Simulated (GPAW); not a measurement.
# A resonance of the O K edge of MnO2 (Pyrolusite, P4_2/mnm) against bond length

The cell was scaled uniformly, with the atoms at fixed fractional places, and the O K spectrum of atom 3 (2 Mn at 1.88 Å and 1 Mn at 1.90 Å (distorted trigonal planar, site symmetry m2m) at V × 1) was computed each time (GPAW, LDA, excited-electron core hole (neutral cell), 12-atom cell with 5.3 Å between holes, 5×5×5 k points, dipole transitions, Gaussian full width 0.9 eV up to 4 eV, rising linearly to 3.5 eV at 25 eV). One of the maxima over 12 eV that can be followed through the series is drawn at random; its energy counts from each run's own zero, the lowest empty level, and is refined by a parabola through three grid points.

| volume | nearest distance R (Å) | maximum (eV) |
| --- | --- | --- |
| V × 0.91 | 1.821 | 14.62 |
| V × 0.97 | 1.860 | ? |
| V × 1 | 1.879 | 14.19 |
| V × 1.06 | 1.916 | 13.78 |

A scattering resonance should follow E = a + b/R². Fit this to the given rows and predict the maximum at V × 0.97.

With x = 1/R²: 0.30156, 0.28323 and 0.27240 Å⁻², mean 0.28573; the mean of E is 14.197 eV. Σ(x − x̄)(E − Ē) = 0.01227 and Σ(x − x̄)² = 0.0004345, so b = 28.2 eV Å² and a = 14.197 − 28.2 × 0.28573 = 6.13 eV. The line passes the given rows within 0.06 eV. At R = 1.860 Å, x = 0.28905 and E = 14.29 eV. The run gives 14.37 eV: the interpolation misses by -0.08 eV, against a total move of 0.84 eV over the series. The offset a shouldn't be read as the rule's energy origin: the zero itself moves with volume. Over so small a range of R any smooth trend fits this form. The hole lies in one spin channel, while the script sums the empty states of both and takes the lower zero; where the two channels are split, this blurs and shifts the curve. The unit cell's mesh shows no gap over 0.35 eV. That is right for a metallic compound; for a small-gap or correlated insulator it would be the fault of the functional or of the assumed magnetic order, and the hole would be screened too well.

Measured cost of this study's runs, whether or not they are used above (GPAW, LDA, spin-polarised, MnO2, cutoff 500 eV), all on 2 MPI ranks of Arm Neoverse V1, shared host:

| run | atoms | k-mesh | spectrum's k-mesh | empty bands | core hole | wall time |
| --- | --- | --- | --- | --- | --- | --- |
| SCF | 6 | 6×6×9 | – | – | – | 1.8 min |
| core-level spectrum | 12 | 4×4×4 | 5×5×5 | 89 | XCH | 11 min |
| core-level spectrum | 12 | 4×4×4 | 5×5×5 | 83 | XCH | 12 min |
| core-level spectrum | 12 | 4×4×4 | 5×5×5 | 87 | XCH | 11 min |
| core-level spectrum | 12 | 4×4×4 | 5×5×5 | 93 | XCH | 10 min |

[Hosts, paths, dates, database ids (printed as entryN), source tags and the programs' standing remarks are cut or masked in the printed files.]

[Lists of maxima count a maximum above −3 eV only where it reaches 4 % of the highest in the window and stands out from its surroundings by 2 % of it (1.5 % where it reaches 55 %); shoulders and weaker maxima are passed over, and of the rest the first, up to two pre-edge ones and the few strongest are named.]
